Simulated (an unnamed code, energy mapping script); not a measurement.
# Spin model of NaNiO2 from collinear orders, part 2 of 3

How strongly do the moments of NaNiO2 couple under PBE+U (1.2 eV)? The plan is to run several orders and fit a Heisenberg model.

PBE with U = 1.2 eV on Ni d, ortho-atomic projectors; plane waves, U on orthogonalised atomic orbitals unless named otherwise, collinear spin, no spin–orbit coupling.

So far. Step 4 (Run 1 (parallel; cell A, 8 atoms)): The run ends ferromagnetic.

## (5) Order 2: compensated +−, cell A of 8 atoms

This order reverses 2 of the 2 neighbours at 2.86 Å, 2 of the 4 neighbours at 3.02 Å and 2 of the 4 neighbours at 5.47 Å, counted for an average magnetic atom.

Contents of input.yaml:

```yaml
crystal:
  lattice:
    - [2.665, -1.43, 0.0]
    - [-2.665, -4.29, 0.0]
    - [-0.707340739, 1.43, -5.235997538]
  atoms:
    - { symbol: Na, position: [0.25, 0.75, 0.5] }
    - { symbol: Na, position: [0.75, 0.25, 0.5] }
    - { symbol: Ni, position: [0.0, 0.0, 0.0], spin: 2.0 }
    - { symbol: Ni, position: [0.5, 0.5, 0.0], spin: -2.0 }
    - { symbol: O, position: [0.622, 0.861, 0.205] }
    - { symbol: O, position: [0.122, 0.361, 0.205] }
    - { symbol: O, position: [0.878, 0.639, 0.795] }
    - { symbol: O, position: [0.378, 0.139, 0.795] }
magnetization:
  spin_polarized: true
kpoints:
  mp_grid: { grid: [8, 5, 4] }
hamiltonian:
  xc: pbe
  hubbard:
    sites:
      - { species: Ni, l: d, u_eff: 1.2 }
      - { site: 2, l: d, u_eff: 1.2, starting_ns: [{ spin: up, occupation_matrix: ni2_major }, { spin: down, occupation_matrix: ni2_minor }] }
      - { site: 3, l: d, u_eff: 1.2, starting_ns: [{ spin: up, occupation_matrix: ni2_minor }, { spin: down, occupation_matrix: ni2_major }] }
    projectors: ortho-atomic
    occupation_matrices:
      ni2_major:
        matrix:
          - [0.996, -0.003, 0.0, 0.0, 0.0]
          - [-0.003, 0.987, 0.0, -0.006, 0.0]
          - [0.0, 0.0, 0.702, 0.0, 0.191]
          - [0.0, -0.006, 0.0, 0.992, 0.0]
          - [0.0, 0.0, 0.191, 0.0, 0.871]
      ni2_minor:
        matrix:
          - [0.99, 0.022, 0.0, 0.019, 0.0]
          - [0.022, 0.598, 0.0, -0.31, 0.0]
          - [0.0, 0.0, 0.65, 0.0, 0.252]
          - [0.019, -0.31, 0.0, 0.748, 0.0]
          - [0.0, 0.0, 0.252, 0.0, 0.806]
scf:
  occupations: { method: fermi_dirac, width: 0.05 }
output:
  eigenvalues: true
  write_density: true
  write_potential: true
  elf: true
  volumetric_format: npy
```

Run with:

```bash
$ dft run input.yaml --threads 4 --pin off --max-ram 8192MiB --backend cpu --events-out ev --progress --plain --runs-dir out
```

Numbers of over 12 decimals in the logs are rounded to 6 here.

The program printed:

```text
[...]
Crystal: 8 atoms, lattice volume = 79.816 Å³
Basis set: ecut = 420 eV, 1561 PW (Γ)
Bands: 50, of which v1, the nominal top of the filled ones, is band 39 counted from 1 (38 counted from 0)
Symmetry: 2 space group operations
[...]
k-points: 82 of 160
[...]
Starting moments: Σ|m| = 4 μB on 2 of 8 sites
Starting magnetic order: antiferromagnet; a translation exchanges its spin sublattices: spin-degenerate at every k-point
[...]
SCF iter   1: F=—  HF=-16925.578456 eV  |F-HF|=—  |Δ(HF+E_count)|=         —  Δρ=1.78e-1 (↑1.78e-1 ↓1.78e-1)  dr2=4.79e1  dr2_m=8.12e0  M=0.000 μB ∫|m|=1.468 μB  β_m=0.30  ethr=3.10e-3  ⟨swp⟩=5.8  Hψ=14058  notcnv=0  defer=8
[...]
SCF iter  17: F=-16919.988891 eV  HF=-16919.988891 eV  |F-HF|=2.11e-9  |Δ(HF+E_count)|=   1.28e-7  Δρ=2.18e-6 (↑2.18e-6 ↓2.18e-6)  dr2=7.32e-9  dr2_m=2.06e-9  M=0.000 μB ∫|m|=2.107 μB  ethr=1.28e-10  ⟨swp⟩=8.7  Hψ=14901  notcnv=0
SCF 1 converged in 17 iterations: F = -16919.988891 eV  dr2 = 7.32e-9
[...]
SCF converged after 17 iterations
Magnetization: 0.0000 μB (39.0000 up, 39.0000 down)
Absolute magnetization: 2.1055 μB (∫|ρ↑−ρ↓|, with the PAW one-centre terms)
[...]
Per-site moments (μB) at R_I (Å): [(1.6053462701532908e-17, 0.945011), (-1.6663184180322618e-17, 0.945011), (0.763134, 0.805007), (-0.763134, 0.805007), (0.103504, 0.805007), (-0.103504, 0.805007), (-0.103504, 0.805007), (0.103504, 0.805007)]
Free energy (F): -16919.988891 eV
[...]
Internal energy: -16919.983994 eV  (E = F + TS)
E sigma→0 (E₀):  -16919.986442 eV
Entropy (-TS):   -0.004897 eV (-0.612 meV/atom)
Fermi energy:    9.539874 eV
[...]
--- Specified on-site occupations, and those of the state reported ---
  electrons in the specified blocks: 16.6800 specified, 16.6794 found
[...]
--- Band table (eV; the first three rows and the last of 164) ---
  k-point 0 ↑: bands = [... 35 lower, 7.9492, 7.9599, 7.9734, 9.4240, 10.1314, 10.8159, 10.9293, 13.4236, ... 7 higher]
  k-point 1 ↑: bands = [... 35 lower, 7.8754, 7.9388, 8.0776, 9.4643, 10.1861, 10.8539, 10.9512, 14.1431, ... 7 higher]
  k-point 2 ↑: bands = [... 35 lower, 7.8353, 7.9066, 8.0989, 9.5022, 10.2440, 10.8928, 10.9710, 15.5773, ... 7 higher]
  k-point 81 ↓: bands = [... 35 lower, 7.4813, 7.9184, 8.0748, 9.2312, 10.1422, 10.7684, 10.8412, 17.5997, ... 7 higher]
Occupation matrices written to <dir>
```

It took 7.2 s on 4 threads of Arm Neoverse V2, shared host; peak memory 0.77 GiB; 28 s of CPU time.

Spin moment in the sphere by atom:

```
atom  spin moment in the sphere (μB)
 Na1                           0.000
 Na2                           0.000
 Ni3                           0.763
 Ni4                          -0.763
  O5                           0.104
  O6                          -0.104
  O7                          -0.104
  O8                           0.104
```

The run ends antiferromagnetic, 6.74 meV a magnetic atom above the parallel order of its cell (energies taken at zero occupation width, not the printed F).

Spin density in the ab plane at fractional z = 0.000, with atoms of Ni within 0.2 Å of it.

Ten even steps from '_' (-3.3 e/Å³) to '@' (3.3 e/Å³):
```
%%##**++++++++======++++++++++##
++++++++++++============++++++++
++++++++++++====++======++++++++
++==++++++========++====++++++++
++++++++====++++++========++++==
======++========++++++======++++
==++++++++==++++++====++++++====
======++++========++====++++++++
++++++++======++==========++++==
==++++====================++++++
++++++====================++++++
++++========--::..::==========++
++++========--..__..--========++
++++==========::..::--========++
++++++++====================++++
==++++++====================++++
++==++++==========++======++++++
==++++++++====++========++++====
======++++++====++++++==++++++++
==++++======++++++========++====
++==++++========++++++====++++++
++++++++++====++========++++++==
++++++++++======++====++++++++++
++++++++++============++++++++++
%%##++++++++++======++++++++**##
@@%%**++++++++======++++++++**%%
```
Columns run along a (3.0 Å), rows up along b (5.1 Å). Atoms in or near the plane, at fractional coordinates: Ni at (0.00, 0.00), Ni at (0.50, 0.50).

ELF in the ab plane at fractional z = 0.000, with atoms of Ni within 0.2 Å of it. It is the smooth field of the valence electrons, not physical close to the nuclei.

Values, 23 rows by 16 columns, each cell a mean:
```
0.63 0.55 0.43 0.31 0.21 0.12 0.09 0.09 0.10 0.11 0.11 0.13 0.21 0.32 0.45 0.58
0.45 0.40 0.33 0.25 0.16 0.10 0.10 0.14 0.16 0.17 0.14 0.13 0.18 0.27 0.36 0.43
0.30 0.27 0.22 0.16 0.11 0.10 0.14 0.20 0.24 0.23 0.18 0.13 0.13 0.18 0.25 0.29
0.18 0.16 0.13 0.10 0.09 0.10 0.16 0.23 0.27 0.26 0.20 0.13 0.10 0.11 0.15 0.17
0.14 0.13 0.11 0.09 0.08 0.10 0.15 0.21 0.24 0.22 0.18 0.12 0.09 0.09 0.11 0.13
0.19 0.18 0.13 0.09 0.08 0.09 0.12 0.15 0.17 0.15 0.13 0.10 0.09 0.11 0.15 0.18
0.26 0.23 0.16 0.10 0.08 0.09 0.11 0.13 0.13 0.13 0.11 0.09 0.10 0.13 0.19 0.24
0.27 0.23 0.16 0.10 0.09 0.12 0.16 0.19 0.22 0.21 0.18 0.13 0.11 0.13 0.20 0.26
0.21 0.17 0.12 0.10 0.13 0.20 0.27 0.32 0.36 0.36 0.30 0.22 0.15 0.12 0.16 0.21
0.13 0.11 0.10 0.11 0.18 0.28 0.37 0.47 0.53 0.50 0.41 0.30 0.20 0.13 0.12 0.14
0.08 0.08 0.09 0.13 0.22 0.33 0.45 0.60 0.68 0.61 0.47 0.33 0.22 0.13 0.10 0.09
0.08 0.09 0.10 0.13 0.22 0.34 0.47 0.62 0.69 0.61 0.46 0.33 0.22 0.13 0.09 0.08
0.12 0.13 0.12 0.13 0.20 0.30 0.41 0.51 0.54 0.48 0.38 0.29 0.19 0.11 0.09 0.11
0.20 0.20 0.16 0.12 0.16 0.23 0.32 0.37 0.38 0.34 0.28 0.21 0.13 0.10 0.12 0.16
0.26 0.25 0.20 0.13 0.12 0.14 0.19 0.23 0.24 0.21 0.17 0.13 0.10 0.10 0.15 0.22
0.27 0.25 0.19 0.13 0.10 0.09 0.11 0.13 0.14 0.13 0.11 0.09 0.08 0.10 0.16 0.23
0.20 0.19 0.15 0.11 0.09 0.10 0.12 0.15 0.16 0.15 0.12 0.09 0.08 0.09 0.14 0.18
0.14 0.13 0.11 0.09 0.09 0.12 0.17 0.22 0.23 0.21 0.15 0.10 0.08 0.09 0.11 0.13
0.17 0.16 0.14 0.11 0.10 0.13 0.20 0.26 0.27 0.23 0.16 0.10 0.09 0.10 0.13 0.15
0.28 0.28 0.24 0.17 0.13 0.13 0.18 0.24 0.24 0.20 0.14 0.10 0.11 0.15 0.21 0.25
0.43 0.42 0.35 0.26 0.17 0.13 0.14 0.17 0.17 0.14 0.11 0.10 0.15 0.24 0.32 0.38
0.61 0.56 0.44 0.32 0.21 0.13 0.11 0.11 0.10 0.09 0.09 0.12 0.20 0.31 0.42 0.54
0.72 0.64 0.48 0.34 0.23 0.13 0.09 0.08 0.08 0.08 0.09 0.13 0.23 0.34 0.47 0.64
```
Columns run along a (3.0 Å), rows up along b (5.1 Å). Atoms in or near the plane, at fractional coordinates: Ni at (0.00, 0.00), Ni at (0.50, 0.50).

## (6) Run 3 (parallel; cell B, 8 atoms)

The parallel order again, as the reference for this cell.

This run holds the same structure in another cell (a 3.024 → 2.860 Å, b 5.050 → 5.330 Å, c 5.474 → 5.590 Å, α 98.8 → 110.5°, β 103.7 → 90.0°, γ 93.6 → 90.0°).

Contents of input.yaml:

```yaml
crystal:
  lattice:
    - [0.0, -2.86, 0.0]
    - [5.33, 0.0, 0.0]
    - [-1.957659261, 0.0, 5.235997538]
  atoms:
    - { symbol: Na, position: [0.0, 0.5, 0.5] }
    - { symbol: Na, position: [0.5, 0.0, 0.5] }
    - { symbol: Ni, position: [0.0, 0.0, 0.0], spin: 2.0 }
    - { symbol: Ni, position: [0.5, 0.5, 0.0], spin: 2.0 }
    - { symbol: O, position: [0.0, 0.278, 0.795] }
    - { symbol: O, position: [0.5, 0.778, 0.795] }
    - { symbol: O, position: [0.0, 0.722, 0.205] }
    - { symbol: O, position: [0.5, 0.222, 0.205] }
magnetization:
  spin_polarized: true
kpoints:
  mp_grid: { grid: [8, 5, 4] }
hamiltonian:
  xc: pbe
  hubbard:
    sites:
      - { species: Ni, l: d, u_eff: 1.2 }
      - { site: 2, l: d, u_eff: 1.2, starting_ns: [{ spin: up, occupation_matrix: ni2_major }, { spin: down, occupation_matrix: ni2_minor }] }
      - { site: 3, l: d, u_eff: 1.2, starting_ns: [{ spin: up, occupation_matrix: ni2_major }, { spin: down, occupation_matrix: ni2_minor }] }
    projectors: ortho-atomic
    occupation_matrices:
      ni2_major:
        matrix:
          - [0.996, -0.003, 0.0, 0.0, 0.0]
          - [-0.003, 0.987, 0.0, -0.006, 0.0]
          - [0.0, 0.0, 0.702, 0.0, 0.191]
          - [0.0, -0.006, 0.0, 0.992, 0.0]
          - [0.0, 0.0, 0.191, 0.0, 0.871]
      ni2_minor:
        matrix:
          - [0.99, 0.022, 0.0, 0.019, 0.0]
          - [0.022, 0.598, 0.0, -0.31, 0.0]
          - [0.0, 0.0, 0.65, 0.0, 0.252]
          - [0.019, -0.31, 0.0, 0.748, 0.0]
          - [0.0, 0.0, 0.252, 0.0, 0.806]
scf:
  occupations: { method: fermi_dirac, width: 0.05 }
output:
  eigenvalues: true
```

The program printed:

```text
[...]
Crystal: 8 atoms, lattice volume = 79.816 Å³
Basis set: ecut = 420 eV, 1567 PW (Γ)
Bands: 50, of which v1, the nominal top of the filled ones, is band 39 counted from 1 (38 counted from 0)
Symmetry: 8 space group operations
[...]
k-points: 55 of 160
[...]
Starting moments: Σ|m| = 4 μB on 2 of 8 sites
[...]
k-point 0 ↑: bands = [... 35 lower, 7.6305, 7.6930, 7.7846, 9.1991, 9.4937, 10.3600, 10.3922, 13.3491, ... 7 higher]
  k-point 1 ↑: bands = [... 35 lower, 7.6582, 7.7272, 7.7948, 9.0746, 9.5308, 10.3536, 10.4217, 14.0692, ... 7 higher]
  k-point 2 ↑: bands = [... 35 lower, 7.6458, 7.6908, 7.8134, 8.9551, 9.5647, 10.3471, 10.4504, 15.5348, ... 7 higher]
  k-point 54 ↓: bands = [... 35 lower, 7.8000, 8.1862, 8.1862, 10.6652, 10.6652, 10.9126, 10.9126, 17.5501, ... 7 higher]
Occupation matrices written to <dir>
[key lines of the parts left out:]
SCF converged after 17 iterations
Magnetization: 2.0000 μB (40.0000 up, 38.0000 down)
Free energy (F): -16920.002638 eV
Fermi energy:    9.524676 eV
```

Run time: 8.3 s. Hardware: 4 threads; peak memory 0.64 GiB; 32 s of CPU time.

The run ends ferromagnetic. For each magnetic atom its energy differs from the parallel run of the first cell by 0.01 meV, an error that one common reference would have brought in.

## (7) Order 4: compensated +−, cell B of 8 atoms

This order reverses 0 of the 2 neighbours at 2.86 Å, 4 of the 4 neighbours at 3.02 Å and 4 of the 4 neighbours at 5.47 Å, counted for an average magnetic atom.

input.yaml, as its differences from that of step 6:

```diff
@@ -9,3 +9,3 @@
     - { symbol: Ni, position: [0.0, 0.0, 0.0], spin: 2.0 }
-    - { symbol: Ni, position: [0.5, 0.5, 0.0], spin: 2.0 }
+    - { symbol: Ni, position: [0.5, 0.5, 0.0], spin: -2.0 }
     - { symbol: O, position: [0.0, 0.278, 0.795] }
@@ -24,3 +24,3 @@
       - { site: 2, l: d, u_eff: 1.2, starting_ns: [{ spin: up, occupation_matrix: ni2_major }, { spin: down, occupation_matrix: ni2_minor }] }
-      - { site: 3, l: d, u_eff: 1.2, starting_ns: [{ spin: up, occupation_matrix: ni2_major }, { spin: down, occupation_matrix: ni2_minor }] }
+      - { site: 3, l: d, u_eff: 1.2, starting_ns: [{ spin: up, occupation_matrix: ni2_minor }, { spin: down, occupation_matrix: ni2_major }] }
     projectors: ortho-atomic
```

The program printed:

```text
[...]
Crystal: 8 atoms, lattice volume = 79.816 Å³
Basis set: ecut = 420 eV, 1567 PW (Γ)
Bands: 50, of which v1, the nominal top of the filled ones, is band 39 counted from 1 (38 counted from 0)
Symmetry: 4 space group operations
[...]
k-points: 55 of 160
[...]
Starting moments: Σ|m| = 4 μB on 2 of 8 sites
[...]
k-point 1 ↑: bands = [... 35 lower, 7.8495, 7.8918, 8.0250, 9.3434, 10.4436, 10.8734, 10.9439, 14.1445, ... 7 higher]
  k-point 2 ↑: bands = [... 35 lower, 7.8256, 7.8847, 8.0445, 9.2935, 10.4520, 10.8648, 10.9568, 15.5797, ... 7 higher]
  k-point 54 ↓: bands = [... 35 lower, 7.7759, 7.8343, 7.9167, 9.3416, 10.0735, 10.6621, 10.8868, 17.4956, ... 7 higher]
Occupation matrices written to <dir>
[key lines of the parts left out:]
SCF converged after 17 iterations
Magnetization: 0.0000 μB (39.0000 up, 39.0000 down)
Free energy (F): -16919.984011 eV
Fermi energy:    9.500980 eV
```

Run time: 4.8 s. Hardware: 4 threads; peak memory 0.63 GiB; 18 s of CPU time.

The run ends antiferromagnetic, 9.01 meV a magnetic atom above the parallel order of its cell (energies taken at zero occupation width, not the printed F).

## (8) Parallel start in cell C (8 atoms)

The parallel order again, as the reference for this cell.

This run holds the same structure in another cell (b 5.330 → 3.024 Å, c 5.590 → 10.567 Å, α 110.5 → 96.8°, γ 90.0 → 118.2°).

Contents of input.yaml:

```yaml
crystal:
  lattice:
    - [0.0, 2.86, 0.0]
    - [2.665, -1.43, 0.0]
    - [-1.414681478, 0.0, -10.471995076]
  atoms:
    - { symbol: Na, position: [0.75, 0.5, 0.25] }
    - { symbol: Na, position: [0.25, 0.5, 0.75] }
    - { symbol: Ni, position: [0.5, 0.0, 0.5], spin: 2.0 }
    - { symbol: Ni, position: [0.0, 0.0, 0.0], spin: 2.0 }
    - { symbol: O, position: [0.3805, 0.761, 0.1025] }
    - { symbol: O, position: [0.8805, 0.761, 0.6025] }
    - { symbol: O, position: [0.1195, 0.239, 0.3975] }
    - { symbol: O, position: [0.6195, 0.239, 0.8975] }
magnetization:
  spin_polarized: true
kpoints:
  mp_grid: { grid: [9, 9, 2] }
hamiltonian:
  xc: pbe
  hubbard:
    sites:
      - { species: Ni, l: d, u_eff: 1.2 }
      - { site: 2, l: d, u_eff: 1.2, starting_ns: [{ spin: up, occupation_matrix: ni2_major }, { spin: down, occupation_matrix: ni2_minor }] }
      - { site: 3, l: d, u_eff: 1.2, starting_ns: [{ spin: up, occupation_matrix: ni2_major }, { spin: down, occupation_matrix: ni2_minor }] }
    projectors: ortho-atomic
    occupation_matrices:
      ni2_major:
        matrix:
          - [0.996, -0.003, 0.0, 0.0, 0.0]
          - [-0.003, 0.987, 0.0, -0.006, 0.0]
          - [0.0, 0.0, 0.702, 0.0, 0.191]
          - [0.0, -0.006, 0.0, 0.992, 0.0]
          - [0.0, 0.0, 0.191, 0.0, 0.871]
      ni2_minor:
        matrix:
          - [0.99, 0.022, 0.0, 0.019, 0.0]
          - [0.022, 0.598, 0.0, -0.31, 0.0]
          - [0.0, 0.0, 0.65, 0.0, 0.252]
          - [0.019, -0.31, 0.0, 0.748, 0.0]
          - [0.0, 0.0, 0.252, 0.0, 0.806]
scf:
  occupations: { method: fermi_dirac, width: 0.05 }
output:
  eigenvalues: true
```

The program printed:

```text
[...]
Crystal: 8 atoms, lattice volume = 79.816 Å³
Basis set: ecut = 420 eV, 1543 PW (Γ)
Bands: 50, of which v1, the nominal top of the filled ones, is band 39 counted from 1 (38 counted from 0)
Symmetry: 8 space group operations
[...]
k-points: 50 of 162
[...]
Starting moments: Σ|m| = 4 μB on 2 of 8 sites
[...]
k-point 0 ↑: bands = [... 35 lower, 7.6927, 7.7843, 7.8131, 9.4930, 9.5640, 10.3931, 10.4513, 13.3493, ... 7 higher]
  k-point 1 ↑: bands = [... 35 lower, 7.7268, 7.7946, 7.7946, 9.5301, 9.5301, 10.4226, 10.4226, 14.0694, ... 7 higher]
  k-point 2 ↑: bands = [... 35 lower, 7.7469, 8.0046, 8.2527, 9.1642, 9.1712, 10.3667, 10.4181, 13.8838, ... 7 higher]
  k-point 49 ↓: bands = [... 35 lower, 7.8836, 8.6802, 8.6802, 10.5139, 10.5139, 10.6443, 10.6443, 17.6360, ... 7 higher]
Occupation matrices written to <dir>
[key lines of the parts left out:]
SCF converged after 17 iterations
Magnetization: 2.0000 μB (40.0000 up, 38.0000 down)
Free energy (F): -16920.001797 eV
Fermi energy:    9.525873 eV
```

Wall time 7.5 s (4 threads); peak memory 0.62 GiB; 28 s of CPU time.

The run ends ferromagnetic. For each magnetic atom its energy differs from the parallel run of the first cell by 0.32 meV, an error that one common reference would have brought in.

## (9) Compensated +− start in cell C (8 atoms)

This order reverses 0 of the 2 neighbours at 2.86 Å, 0 of the 4 neighbours at 3.02 Å and 4 of the 4 neighbours at 5.47 Å, counted for an average magnetic atom.

input.yaml, as its differences from that of step 8:

```diff
@@ -9,3 +9,3 @@
     - { symbol: Ni, position: [0.5, 0.0, 0.5], spin: 2.0 }
-    - { symbol: Ni, position: [0.0, 0.0, 0.0], spin: 2.0 }
+    - { symbol: Ni, position: [0.0, 0.0, 0.0], spin: -2.0 }
     - { symbol: O, position: [0.3805, 0.761, 0.1025] }
@@ -24,3 +24,3 @@
       - { site: 2, l: d, u_eff: 1.2, starting_ns: [{ spin: up, occupation_matrix: ni2_major }, { spin: down, occupation_matrix: ni2_minor }] }
-      - { site: 3, l: d, u_eff: 1.2, starting_ns: [{ spin: up, occupation_matrix: ni2_major }, { spin: down, occupation_matrix: ni2_minor }] }
+      - { site: 3, l: d, u_eff: 1.2, starting_ns: [{ spin: up, occupation_matrix: ni2_minor }, { spin: down, occupation_matrix: ni2_major }] }
     projectors: ortho-atomic
```

The program printed:

```text
[...]
Crystal: 8 atoms, lattice volume = 79.816 Å³
Basis set: ecut = 420 eV, 1543 PW (Γ)
Bands: 50, of which v1, the nominal top of the filled ones, is band 39 counted from 1 (38 counted from 0)
Symmetry: 4 space group operations
[...]
k-points: 50 of 162
[...]
Starting moments: Σ|m| = 4 μB on 2 of 8 sites
[...]
k-point 0 ↑: bands = [... 35 lower, 7.7573, 8.0259, 8.2136, 9.5300, 10.4253, 10.9433, 11.0288, 13.4203, ... 7 higher]
  k-point 1 ↑: bands = [... 35 lower, 7.7851, 8.0047, 8.2380, 9.5325, 10.4270, 10.9457, 11.0278, 14.0898, ... 7 higher]
  k-point 2 ↑: bands = [... 35 lower, 7.8921, 8.1106, 8.6047, 9.1710, 10.3959, 10.7058, 11.0004, 13.9453, ... 7 higher]
  k-point 49 ↓: bands = [... 35 lower, 7.8803, 8.2760, 8.6482, 8.8530, 9.8953, 10.5654, 10.5915, 17.5793, ... 7 higher]
Occupation matrices written to <dir>
[key lines of the parts left out:]
SCF converged after 15 iterations
Magnetization: 0.0000 μB (39.0000 up, 39.0000 down)
Free energy (F): -16920.002259 eV
Fermi energy:    9.548406 eV
```

Elapsed: 4 s, on 4 threads; peak memory 0.61 GiB; 15 s of CPU time.

The run ends antiferromagnetic, 0.32 meV a magnetic atom below the parallel order of its cell (energies taken at zero occupation width, not the printed F).

[end of part 2 of 3]

[Logs and program files are shortened in this print: banners, set-up blocks, solver, clock and traceback lines can be left out without a mark of their own.]

[Logs are printed without paths, hosts, clocks, repeated set-up lines and the standing remarks that a program may print on its own settings, such as how far it seeks lower states.]

[Hosts, paths, dates, database ids (printed as entryN), source tags and the programs' standing remarks are cut or masked in the printed files.]

[Where a cell is said to come from a database of computed structures, the database is the Materials Project.]
